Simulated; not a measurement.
# Squeezing and shearing Na2H14C6S2Cl2O9 (C2/c) (140 atoms): runs compared

Aim: relax Na2H14C6S2Cl2O9 (C2/c) (140 atoms), then change its volume and shape to read moduli from the stress.

Computed with an electronic-structure code: Kohn-Sham DFT, RPBE+D3(BJ), PAW (set soft_2), plane waves.

**1. The cell as built**

The cell holds 140 atoms: 8 Na, 56 H, 24 C, 8 S, 8 Cl and 36 O. Its edges and angles: a = 28.523 Å, b = 5.276 Å, c = 10.722 Å, α = 90.0°, β = 101.7°, γ = 90.0°. It derives from Na2H14C6S2Cl2O9 (C2/c), repeated 1×1×1. Na2H14C6S2Cl2O9, space group C2/c, structure from the Crystallography Open Database, 1 x 1 x 1 conventional cells; every coordinate displaced by a Gaussian of 0.01 Å; bonds to H set to neutron lengths (C-H 1.089, N-H 1.015, O-H 0.983, B-H 1.19 Å) where the listed ones are shorter.

What the set-up can't give: The cell is under 6 Å thick along one periodic direction, so every atom has periodic images of itself close by, which move with it.

**2. The reference run**

The reference is a single point at the end of the relaxation.

Every strained cell starts from the geometry of this run, and its atoms are relaxed with the cell held.

Its input, with most atom lines left out:

```yaml
crystal:
  lattice:
    - [28.34414, 0.04727, 0.07777]
    - [0.00874, 5.17775, 0.01327]
    - [-2.12656, 0.02282, 10.27523]
  atoms:
    - { symbol: Na, position: [0.04251, 0.60793, 0.63576] }
    - { symbol: Na, position: [0.96037, 0.5936, 0.88132] }
    - { symbol: Na, position: [0.54016, 0.08042, 0.62498] }
    - { symbol: Na, position: [0.45824, 0.12189, 0.86939] }
    - { symbol: Na, position: [0.96037, 0.40616, 0.38129] }
    - { symbol: Na, position: [0.04283, 0.39057, 0.13592] }
    - { symbol: Na, position: [0.46017, 0.92022, 0.3712] }
    [... atom lines 8 to 140 left out ...]
kpoints:
  mp_grid: { grid: [1, 2, 1] }
hamiltonian:
  xc: rpbe
  dispersion: d3bj
scf:
  occupations: { method: gaussian, width: 0.05 }
output:
  forces: true
  stress: true
  populations: true
  dos:
    method: { smearing: { sigma: 0.15 } }
    de: 0.1
    projected: { site_lists: { C: [C], Cl: [Cl], H: [H], Na: [Na], O: [O] } }
  eigenvalues: true
  write_density: true
  write_potential: true
  volumetric_format: npy
```

```
free energy per atom   : -395.1121 eV/atom
r.m.s. force component : 0.00847 eV/Å
pressure               : -0.01167 GPa
```

Filled and empty levels are parted by 4.91 eV on the run's k-points; the mesh holds the band edges only if they fold onto it, so the gap at this level can be narrower or closed, while semilocal functionals tend to narrow gaps against experiment.

**3. The runs**

Each row is one run, on 8 threads of Arm Neoverse V2, shared host. The free energy is the program's total, comparable only between runs with the same functional, potentials and atoms.

| run | atoms | outcome | ionic steps, all passes | free energy (eV) | time | host memory (GiB) |
| --- | --- | --- | --- | --- | --- | --- |
| Single point at the start | 140 | converged | - | -55313.674 | 16 s | 5.8 |
| Cell and atoms relaxed | 140 | converged | 14 | -55315.694 | 3.8 min | 5.9 |
| Single point at the relaxed geometry | 140 | converged | - | -55315.694 | 33 s | 5.6 |
| Volume -3 % | 140 | converged | 5 | -55315.628 | 97 s | 5.5 |
| Volume +3 % | 140 | converged | 4 | -55315.635 | 75 s | 5.7 |
| Volume -6 % | 140 | converged | 6 | -55315.412 | 2 min | 5.4 |
| Volume +6 % | 140 | converged | 5 | -55315.488 | 1.7 min | 5.9 |
| Volume -10 % | 140 | converged | 8 | -55314.833 | 2.8 min | 5.1 |
| Stretched by 1 % along x | 140 | converged | 4 | -55315.688 | 77 s | 5.7 |
| Compressed by 1 % along x | 140 | converged | 4 | -55315.688 | 76 s | 5.6 |
| Sheared by 2 % in xy | 140 | converged | 5 | -55315.687 | 1.7 min | 5.6 |

In some runs the program notes that the SCF threshold is loose for the stress.

**4. Pressure against volume**

Atoms are relaxed at each volume, in the scaled cell.

| volume change (%) | volume (Å³/atom) | energy change (meV/atom) | pressure (GPa) | largest move on relaxing (Å) | bonds | gap (eV) |
| --- | --- | --- | --- | --- | --- | --- |
| -10 | 9.700 | 6.15 | 2.07 | 0.33 | 168 | 4.84 |
| -6 | 10.131 | 2.01 | 1.08 | 0.22 | 168 | 4.88 |
| -3 | 10.454 | 0.48 | 0.49 | 0.11 | 168 | 4.90 |
| +0 | 10.777 | 0.00 | -0.01 | - | 168 | 4.91 |
| +3 | 11.101 | 0.42 | -0.37 | 0.09 | 168 | 4.91 |
| +6 | 11.424 | 1.47 | -0.69 | 0.21 | 168 | 4.92 |

**5. Uniaxial strain and shear**

Stress (GPa, compression positive) less that of the relaxed cell, atoms relaxed:

| strain | xx | yy | zz | xy | energy change (meV/atom) |
| --- | --- | --- | --- | --- | --- |
| stretched by 1 % along x | -0.130 | -0.051 | -0.002 | 0.007 | 0.04 |
| compressed by 1 % along x | 0.150 | 0.089 | 0.052 | 0.010 | 0.04 |
| sheared by 2 % in xy | 0.026 | 0.021 | 0.041 | -0.108 | 0.05 |

**6. What came out**

The bulk modulus, from the slope of pressure against ln V over the three points nearest the relaxed volume, is 14.4 GPa; a quadratic over all points gives a pressure derivative of about 6.7. The gap goes from 4.84 eV at the smallest volume to 4.92 eV at the largest, +0.4 eV per unit of ln V by a straight line, not monotonically (lowest 4.84, highest 4.92 eV), on the run's k-points. In the Cartesian axes of the cell, finite differences give C11 = 14.0, C12 = 7.03, C13 = 2.71 and C66 = 5.39 GPa (the shear of 2 % is the engineering strain, εxy = 0.01).

Caveats: Strains are finite and relaxations stop at the force tolerance of the input, which can leave moduli too stiff; they are those of a static cell at zero temperature. Volumes are changed with the cell's shape held, so in an anisotropic solid the modulus lies over the one under free hydrostatic load. The program notes that the SCF threshold of the relaxations is loose for the stress.

The DFT runs together took 18 min of wall time.

[Logs are printed without paths, hosts, clocks, repeated set-up lines and the standing remarks that a program may print on its own settings, such as how far it seeks lower states.]

[Hosts, paths, dates, database ids (printed as entryN), source tags and the programs' standing remarks are cut or masked in the printed files.]
